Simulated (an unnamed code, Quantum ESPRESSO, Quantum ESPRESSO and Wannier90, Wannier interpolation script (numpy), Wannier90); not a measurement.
## Fe4N: intrinsic Hall effects

Wanted: a Wannier model of Fe4N with spin–orbit coupling, checked against the run, and its Hall response.

Program: Quantum ESPRESSO and Wannier90. Level of theory: PBE, plane waves, spinors with spin–orbit coupling; Wannier interpolation. Results are calculated unless marked as measured.

### Step 1. Set-up

It takes space group Pm-3m (No. 221, cubic). Conventional cell: a = 3.674 Å, b = 3.674 Å, c = 3.674 Å, α = 90.00°, β = 90.00°, γ = 90.00°. Nearest to Fe lie 2 N at 1.84 Å. Nearest to Fe lie 12 Fe at 2.60 Å. N has 6 Fe at 1.84 Å nearest. Farther neighbours and most contacts between anions are not listed.

As a file:

```cif
data_structure
_symmetry_space_group_name_H-M 'P 1'
_symmetry_Int_Tables_number 1
_cell_length_a 3.6737
_cell_length_b 3.6737
_cell_length_c 3.6737
_cell_angle_alpha 90.000
_cell_angle_beta 90.000
_cell_angle_gamma 90.000
_cell_volume 49.58
loop_
_atom_site_label
_atom_site_type_symbol
_atom_site_fract_x
_atom_site_fract_y
_atom_site_fract_z
_atom_site_occupancy
Fe1 Fe 0.00000 0.50000 0.50000 1
Fe2 Fe 0.50000 0.50000 0.00000 1
Fe3 Fe 0.50000 0.00000 0.50000 1
Fe4 Fe 0.00000 0.00000 0.00000 1
N5 N 0.50000 0.50000 0.50000 1
```

The cell is taken from the Materials Project. The cell comes from a database of computed structures and need not be a phase that has been made.

### Step 2. Self-consistent run

Without spin–orbit coupling the anomalous Hall conductivity of a collinear magnet vanishes, so the run uses two-component states. It also sets the energy scale for the windows of the Wannier step. With the coupling on, the direction of the moments lowers the symmetry and decides which components may be finite.

Starting order: parallel moments, majority spin along (0.71, 0.71, 0.00).

File scf.in:

```
&control
  calculation = 'scf', prefix = 'w', outdir = './tmp', pseudo_dir = './pseudo'
/
&system
  ibrav = 0, nat = 5, ntyp = 2
  ecutwfc = 77
  occupations = 'smearing', smearing = 'fd', degauss = 0.003675
  nbnd = 115
  noncolin = .true., lspinorb = .true.
  starting_magnetization(1) = 0.263, angle1(1) = 90.0000, angle2(1) = 45.0000
/
&electrons
  conv_thr = 1e-09, mixing_beta = 0.4, mixing_mode = 'plain', electron_maxstep = 100
/
CELL_PARAMETERS angstrom
 3.67367300 0.00000000 0.00000000
 0.00000000 3.67367300 0.00000000
 0.00000000 0.00000000 3.67367300
ATOMIC_SPECIES
 Fe 1.0 Fe.upf
 N 1.0 N.upf
ATOMIC_POSITIONS crystal
 Fe 0.00000000 0.50000000 0.50000000
 Fe 0.50000000 0.50000000 0.00000000
 Fe 0.50000000 0.00000000 0.50000000
 Fe 0.00000000 0.00000000 0.00000000
 N 0.50000000 0.50000000 0.50000000
K_POINTS automatic
 6 6 6 0 0 0
```

Launch:

```
OMP_NUM_THREADS=1 mpirun -n 4 pw.x -nk 4 -in scf.in > scf.out
```

Output:

```text
[excerpt: banner, timings and solver notes left out]
Program PWSCF v.7.5 starts
     bravais-lattice index     =            0
     lattice parameter (alat)  =       6.9422  a.u.
     unit-cell volume          =     334.5785 (a.u.)^3
     number of atoms/cell      =            5
     number of atomic types    =            2
     number of electrons       =        69.00
     number of Kohn-Sham states=          115
     kinetic-energy cutoff     =      77.0000  Ry
     charge density cutoff     =     308.0000  Ry
     scf convergence threshold =      1.0E-09
     mixing beta               =       0.4000
     number of iterations used =            8  plain     mixing
     Exchange-correlation= PBE
                           (   1   4   3   4   0   0   0)
     Noncollinear calculation with spin-orbit
     celldm(1)=   6.942236  celldm(2)=   0.000000  celldm(3)=   0.000000
     celldm(4)=   0.000000  celldm(5)=   0.000000  celldm(6)=   0.000000
     crystal axes: (cart. coord. in units of alat)
               a(1) = (   1.000000   0.000000   0.000000 )
               a(2) = (   0.000000   1.000000   0.000000 )
               a(3) = (   0.000000   0.000000   1.000000 )
     reciprocal axes: (cart. coord. in units 2 pi/alat)
               b(1) = (  1.000000  0.000000  0.000000 )
               b(2) = (  0.000000  1.000000  0.000000 )
               b(3) = (  0.000000  0.000000  1.000000 )
     PseudoPot. # 1 for Fe read from file:
     ./pseudo/Fe.upf
     Pseudo is Norm-conserving + core correction, Zval = 16.0
     Generated using ONCVPSP code by D. R. Hamann
     PseudoPot. # 2 for N  read from file:
     ./pseudo/N.upf
     Pseudo is Norm-conserving + core correction, Zval =  5.0
     Generated using ONCVPSP code by D. R. Hamann
     atomic species   valence    mass     pseudopotential
     Fe               16.00     1.00000     Fe( 1.00)
     N                 5.00     1.00000     N ( 1.00)
      8 Sym. Ops., with inversion, found
   Cartesian axes
     site n.     atom                  positions (alat units)
         1        Fe     tau(   1) = (   0.0000000   0.5000000   0.5000000  )
         2        Fe     tau(   2) = (   0.5000000   0.5000000   0.0000000  )
         3        Fe     tau(   3) = (   0.5000000   0.0000000   0.5000000  )
         4        Fe     tau(   4) = (   0.0000000   0.0000000   0.0000000  )
         5        N      tau(   5) = (   0.5000000   0.5000000   0.5000000  )
     number of k points=    52  Fermi-Dirac smearing, width (Ry)=  0.0037
[... cut ...]
    27.2256  28.0297  28.5911  29.2211  29.4777  30.1682  32.6150  32.9792
    35.5049  35.8296  36.7330  36.9024  37.0213  37.2617  37.5182  37.7695
    37.9906  38.2591  38.2996  38.7280  38.9131  39.2087  40.3737  40.4183
    40.6738  40.7346  40.9286
          k =-0.5000 0.5000 0.3333 (  3808 PWs)   bands (ev):
   -69.5209 -69.1985 -69.1981 -69.1981 -66.8482 -66.8479 -66.8479 -66.3248
   -36.3324 -36.1808 -36.0783 -36.0237 -35.8578 -35.7132 -35.5690 -35.5020
   -35.1632 -34.8807 -34.8380 -34.7553 -33.4797 -33.2855 -33.2173 -32.8552
   -32.7306 -32.7044 -32.5705 -32.3988 -32.2810 -32.2344 -32.1489 -31.8095
     2.6119   2.7513   9.9315   9.9317  10.3712  10.5130  10.5132  10.9724
    14.1358  14.9699  14.9701  15.0138  15.3178  16.0092  16.1680  16.1801
    16.2218  16.3327  16.6905  16.6913  16.8629  17.0317  17.0323  17.1909
    17.6781  17.6782  17.7738  17.9848  17.9899  18.0158  18.0621  18.1518
    18.4430  18.4508  18.6384  18.7507  18.9376  18.9396  19.0015  19.2263
    20.4930  20.4935  20.5144  20.6817  20.9142  21.0121  21.1594  21.1630
    21.5725  22.0198  22.0210  22.9200  23.6829  23.6835  25.2213  26.6774
    27.6173  28.3793  29.2253  29.2255  30.1698  30.1698  31.7133  32.0124
    36.8357  36.8360  36.8997  36.8998  37.0248  37.0474  37.8248  38.4024
    38.6114  38.7482  39.0660  39.2424  39.9496  39.9514  40.2897  40.2915
    40.5996  40.5999  40.8370
     the Fermi energy is    19.1060 ev
!    total energy              =   -1023.31088681 Ry
     estimated scf accuracy    <          2.6E-10 Ry
     smearing contrib. (-TS)   =      -0.00330779 Ry
     internal energy E=F+TS    =   -1023.30757902 Ry
     The total energy is F=E-TS. E is the sum of the following terms:
     one-electron contribution =    -416.92506072 Ry
     hartree contribution      =     253.99254510 Ry
     xc contribution           =    -148.76160409 Ry
     ewald contribution        =    -711.61345931 Ry
     total magnetization       =     6.58     6.58    -0.00 Bohr mag/cell
     absolute magnetization    =     9.68 Bohr mag/cell
     convergence has been achieved in  18 iterations
     XML data file, charge density, pseudopotentials, collected wavefunctions
     Called by init_run:
     Called by electrons:
     Called by c_bands:
     Called by *egterg:
     Called by h_psi:
                                        0.00s GPU  (     759 calls)
     General routines
     Parallel routines
=------------------------------------------------------------------------------=
   JOB DONE.
=------------------------------------------------------------------------------=
=------------------------------------------------------------------------------=
   JOB DONE.
=------------------------------------------------------------------------------=
```

Wall time 6.4 min (4 MPI ranks of Arm Neoverse V1, shared host); 26 min of CPU time.

Numbers from this step:

```yaml
fermi_energy: 19.11 eV
magnetization: 6.58, 6.58, 0 μB
absolute_magnetization: 9.68 μB
```

Spin moment in the sphere by atom:

| atom | x (μB) | y (μB) | z (μB) | size |
| --- | --- | --- | --- | --- |
| Fe1 | 1.39 | 1.39 | 0.00 | 1.97 |
| Fe2 | 1.39 | 1.39 | 0.00 | 1.97 |
| Fe3 | 1.39 | 1.39 | 0.00 | 1.97 |
| Fe4 | 1.89 | 1.89 | 0.00 | 2.67 |
| N5 | 0.02 | 0.02 | 0.00 | 0.03 |

The run ends ferromagnetic, in the typed pattern.

### Step 3. Reference path

A path that lies mostly off the mesh serves as the test of the interpolation.

File bands.in:

```
&control
  calculation = 'bands', prefix = 'w', outdir = './tmp', pseudo_dir = './pseudo', verbosity = 'low'
/
&system
  ibrav = 0, nat = 5, ntyp = 2
  ecutwfc = 77
  occupations = 'smearing', smearing = 'fd', degauss = 0.003675
  nbnd = 115
  noncolin = .true., lspinorb = .true.
  starting_magnetization(1) = 0.263, angle1(1) = 90.0000, angle2(1) = 45.0000
/
&electrons
  conv_thr = 1e-09, mixing_beta = 0.4, mixing_mode = 'plain', electron_maxstep = 100, diago_full_acc = .true.
/
CELL_PARAMETERS angstrom
 3.67367300 0.00000000 0.00000000
 0.00000000 3.67367300 0.00000000
 0.00000000 0.00000000 3.67367300
ATOMIC_SPECIES
 Fe 1.0 Fe.upf
 N 1.0 N.upf
ATOMIC_POSITIONS crystal
 Fe 0.00000000 0.50000000 0.50000000
 Fe 0.50000000 0.50000000 0.00000000
 Fe 0.50000000 0.00000000 0.50000000
 Fe 0.00000000 0.00000000 0.00000000
 N 0.50000000 0.50000000 0.50000000
K_POINTS crystal_b
6
 0.00000000 0.00000000 0.00000000 10
 0.00000000 0.50000000 0.00000000 10
 0.50000000 0.50000000 0.00000000 10
 0.00000000 0.00000000 0.00000000 10
 0.50000000 0.50000000 0.50000000 10
 0.00000000 0.50000000 0.00000000 10
```

Launch:

```
OMP_NUM_THREADS=1 mpirun -n 4 pw.x -nk 4 -in bands.in > bands.out
```

Output:

```text
[excerpt: banner, timings and solver notes left out]
[banner, memory and clock lines left out]
     bravais-lattice index     =            0
     lattice parameter (alat)  =       6.9422  a.u.
     unit-cell volume          =     334.5785 (a.u.)^3
     number of atoms/cell      =            5
     number of atomic types    =            2
     number of electrons       =        69.00
     number of Kohn-Sham states=          115
     kinetic-energy cutoff     =      77.0000  Ry
     charge density cutoff     =     308.0000  Ry
     Exchange-correlation= PBE
[...]
18.4135  18.4414  18.4625  18.8840  19.2102  19.2117  19.2493  19.5070
    19.5497  19.9061  20.0858  20.5282  20.5667  20.7871  20.9549  21.3596
    21.9627  22.9229  23.3993  24.2840  25.9557  26.0231  26.9074  26.9635
    28.1849  28.4962  29.1617  29.3502  29.5875  29.6035  30.2372  30.2527
    32.6800  33.4788  33.5009  33.9339  36.0180  36.1179  36.6517  36.6632
    36.7617  37.3247  37.5285  38.1238  40.2127  40.6559  41.0319  41.1518
    41.5489  41.6168  41.9806
     XML data file, pseudopotentials, collected wavefunctions
                                        0.00s GPU  (     491 calls)
                                        0.00s GPU  (     491 calls)
```

Elapsed: 3 min, on 4 MPI ranks; 12 min of CPU time.

### Step 4. States on the Wannier mesh

This interface needs every point of a uniform mesh, without symmetry, and many empty states for the outer window.

File nscf.in:

```
&control
  calculation = 'nscf', prefix = 'w', outdir = './tmp', pseudo_dir = './pseudo', verbosity = 'low'
/
&system
  ibrav = 0, nat = 5, ntyp = 2
  ecutwfc = 77
  occupations = 'smearing', smearing = 'fd', degauss = 0.003675
  nbnd = 194
  noncolin = .true., lspinorb = .true.
  starting_magnetization(1) = 0.263, angle1(1) = 90.0000, angle2(1) = 45.0000
  nosym = .true., noinv = .true.
/
&electrons
  conv_thr = 1e-09, mixing_beta = 0.4, mixing_mode = 'plain', electron_maxstep = 100, diago_full_acc = .true.
/
CELL_PARAMETERS angstrom
 3.67367300 0.00000000 0.00000000
 0.00000000 3.67367300 0.00000000
 0.00000000 0.00000000 3.67367300
ATOMIC_SPECIES
 Fe 1.0 Fe.upf
 N 1.0 N.upf
ATOMIC_POSITIONS crystal
 Fe 0.00000000 0.50000000 0.50000000
 Fe 0.50000000 0.50000000 0.00000000
 Fe 0.50000000 0.00000000 0.50000000
 Fe 0.00000000 0.00000000 0.00000000
 N 0.50000000 0.50000000 0.50000000
K_POINTS crystal
64
 0.0000000000 0.0000000000 0.0000000000 0.01562500
 0.0000000000 0.0000000000 0.2500000000 0.01562500
 0.0000000000 0.0000000000 0.5000000000 0.01562500
 ... (the rest of the uniform mesh)
```

Launch:

```
OMP_NUM_THREADS=1 mpirun -n 4 pw.x -nk 4 -in nscf.in > nscf.out
```

Output:

```text
[excerpt: banner, timings and solver notes left out]
[banner, memory and clock lines left out]
     bravais-lattice index     =            0
     lattice parameter (alat)  =       6.9422  a.u.
     unit-cell volume          =     334.5785 (a.u.)^3
     number of atoms/cell      =            5
     number of atomic types    =            2
     number of electrons       =        69.00
     number of Kohn-Sham states=          194
     kinetic-energy cutoff     =      77.0000  Ry
     charge density cutoff     =     308.0000  Ry
[...]
61.5412  62.0677  63.6289  63.6706  64.1248  64.1685  64.8476  65.3802
    65.5142  65.6681  65.7274  65.8978  66.3839  66.3991  66.4193  66.4395
    66.8488  66.8850  69.4363  69.7867  69.9684  69.9798  70.4114  70.4205
    71.0743  71.0960  71.4261  71.5485  71.9078  71.9217  71.9312  72.4325
    72.8656  72.8725
     the Fermi energy is    19.0966 ev
     (compare with:    19.1060 eV, computed in scf)
     XML data file, pseudopotentials, collected wavefunctions
                                        0.00s GPU  (     795 calls)
                                        0.00s GPU  (     795 calls)
```

Elapsed: 9.8 min, on 4 MPI ranks; 39 min of CPU time.

### Step 5. Overlaps, projections and spin matrices

Overlaps between neighbouring points give spreads and the position operator; the spin matrices serve the spin current.

File pw2wan.in:

```
&inputpp
  outdir = './tmp', prefix = 'w', seedname = 'w'
  write_mmn = .true., write_amn = .true., write_spn = .true., spn_formatted = .true.
/
```

Launch:

```
OMP_NUM_THREADS=1 mpirun -n 4 pw2wannier90.x -in pw2wan.in > pw2wannier90.out
```

Output:

```text
[excerpt: banner, timings and solver notes left out]
[banner, memory and clock lines left out]
     Reading nscf_save data
     ./tmp/w.save/
     IMPORTANT: XC functional enforced from input :
     Exchange-correlation= PBE
                           (   1   4   3   4   0   0   0)
     Any further DFT definition will be discarded
     Please, verify this is what you really want
     Reading collected, re-writing distributed wavefunctions
      Spin CASE ( non-collinear )
  Wannier mode is: standalone
  -----------------
  *** Reading nnkp
  -----------------
[...]
0.000000    0.500000    0.500000  1  1  1    1.000000
[... cut ...]
  *** Compute  A projections
  Number of local k points =       64
  AMN calculated
  ---------------
  *** Compute  M
  ---------------
  Number of local k points =       64
  MMN calculated
  ------------------
  *** Compute  Spin
  ------------------
  Number of local k points =       64
  SPIN calculated
  *** Orbital terms are not computed
  *** SHC terms are not computed
  ----------------
  *** Write bands
  ----------------
  *** Plot info is not printed
  *** Parity info is not printed
  ------------
  *** Stop pp
  ------------
     Internal routines:
     Internal routines:
```

Run time: 89 s. Hardware: 4 MPI ranks; 5.9 min of CPU time.

### Step 6. Wannier90

The subspace is chosen for smoothness across the zone with the frozen states kept; with no localisation steps the functions are the projections of the trial orbitals on that subspace.

File w.win:

```
num_wann = 80
num_bands = 162
exclude_bands = 1-32
dis_win_max = 71.98
dis_froz_max = 22.11
dis_num_iter = 40
dis_conv_tol = 1e-7
dis_mix_ratio = 0.8
num_iter = 0
conv_tol = 1e-6
conv_window = 4
num_print_cycles = 50
guiding_centres = true
spinors = true
spn_formatted = true
write_u_matrices = true
begin projections
f=0.000000,0.500000,0.500000:s;p;d
f=0.500000,0.500000,0.000000:s;p;d
f=0.500000,0.000000,0.500000:s;p;d
f=0.000000,0.000000,0.000000:s;p;d
f=0.500000,0.500000,0.500000:s;p
end projections
begin unit_cell_cart
ang
 3.67367300 0.00000000 0.00000000
 0.00000000 3.67367300 0.00000000
 0.00000000 0.00000000 3.67367300
end unit_cell_cart
begin atoms_frac
Fe 0.00000000 0.50000000 0.50000000
Fe 0.50000000 0.50000000 0.00000000
Fe 0.50000000 0.00000000 0.50000000
Fe 0.00000000 0.00000000 0.00000000
N 0.50000000 0.50000000 0.50000000
end atoms_frac
mp_grid = 4 4 4
begin kpoints
 0.0000000000 0.0000000000 0.0000000000
 0.0000000000 0.0000000000 0.2500000000
 0.0000000000 0.0000000000 0.5000000000
 ... (the rest of the uniform mesh)
end kpoints
```

Launch:

```
OMP_NUM_THREADS=1 mpirun -n 4 wannier90.x w > wannier90.out
```

Output:

```text
[excerpt: banners, tables of k-points and intermediate centres left out]
                                    SYSTEM
                                    ------
                              Lattice Vectors (Ang)
                    a_1     3.673673   0.000000   0.000000
                    a_2     0.000000   3.673673   0.000000
                    a_3     0.000000   0.000000   3.673673
                   Unit Cell Volume:      49.57943  (Ang^3)
                        Reciprocal-Space Vectors (Ang^-1)
                    b_1     1.710328   0.000000   0.000000
                    b_2     0.000000   1.710328   0.000000
                    b_3     0.000000   0.000000   1.710328
 *----------------------------------------------------------------------------*
 |   Site       Fractional Coordinate          Cartesian Coordinate (Ang)     |
 +----------------------------------------------------------------------------+
 | fe   1   0.00000   0.50000   0.50000   |    0.00000   1.83684   1.83684    |
 | fe   2   0.50000   0.50000   0.00000   |    1.83684   1.83684   0.00000    |
 | fe   3   0.50000   0.00000   0.50000   |    1.83684   0.00000   1.83684    |
 | fe   4   0.00000   0.00000   0.00000   |    0.00000   0.00000   0.00000    |
 | n    1   0.50000   0.50000   0.50000   |    1.83684   1.83684   1.83684    |
[... cut ...]
  WF centre and spread   62  ( -0.000000, -0.000000,  0.000000 )     1.48361004
  WF centre and spread   63  (  0.000000,  0.000000, -0.000000 )     0.55622054
  WF centre and spread   64  (  0.000000, -0.000000,  0.000000 )     0.55622054
  WF centre and spread   65  ( -0.000000,  0.000000, -0.000000 )     0.54403156
  WF centre and spread   66  (  0.000000,  0.000000,  0.000000 )     0.54403156
  WF centre and spread   67  (  0.000000,  0.000000,  0.000000 )     0.54403156
  WF centre and spread   68  (  0.000000, -0.000000, -0.000000 )     0.54403156
  WF centre and spread   69  ( -0.000000, -0.000000, -0.000000 )     0.55621336
  WF centre and spread   70  (  0.000000,  0.000000,  0.000000 )     0.55621336
  WF centre and spread   71  ( -0.000000, -0.000000,  0.000000 )     0.54402415
  WF centre and spread   72  (  0.000000,  0.000000, -0.000000 )     0.54402415
  WF centre and spread   73  (  1.836836,  1.836837,  1.836836 )     0.61648556
  WF centre and spread   74  (  1.836836,  1.836837,  1.836837 )     0.61648556
  WF centre and spread   75  (  1.836836,  1.836836,  1.836837 )     0.51631920
  WF centre and spread   76  (  1.836836,  1.836837,  1.836837 )     0.51631920
  WF centre and spread   77  (  1.836837,  1.836837,  1.836836 )     0.51632626
  WF centre and spread   78  (  1.836836,  1.836837,  1.836836 )     0.51632626
  WF centre and spread   79  (  1.836837,  1.836836,  1.836837 )     0.51632626
  WF centre and spread   80  (  1.836836,  1.836837,  1.836837 )     0.51632626
  Sum of centres and spreads ( 80.820806, 80.820806, 80.820806 )    74.84013570
         Spreads (Ang^2)       Omega I      =    41.092520887
        ================       Omega D      =     0.000001625
                               Omega OD     =    33.747613189
    Final Spread (Ang^2)       Omega Total  =    74.840135701
 Writing checkpoint file w.chk... done
 *---------------------------------------------------------------------------*
 |                               PLOTTING                                    |
 *---------------------------------------------------------------------------*
 *===========================================================================*
 *===========================================================================*
 All done: wannier90 exiting
```

Wannier90's subspace iteration was stopped at its cap, which is common practice; the check of the interpolation is the first test of the model.

Read from the output:

```
gauge-invariant spread : 41.09 Å²
diagonal spread        : 1.62e-6 Å²
off-diagonal spread    : 33.75 Å²
total spread           : 74.84 Å²
```

[end of part 1 of 3]

[Logs and program files are shortened in this print: banners, set-up blocks, solver, clock and traceback lines can be left out without a mark of their own.]

[Logs are printed without paths, hosts, clocks, repeated set-up lines and the standing remarks that a program may print on its own settings, such as how far it seeks lower states.]

[Hosts, paths, dates, database ids (printed as entryN), source tags and the programs' standing remarks are cut or masked in the printed files.]

[Where a cell is said to come from a database of computed structures, the database is the Materials Project.]

[Lattice constants of own cells that a recipe calls measured were typed without a cited source.]
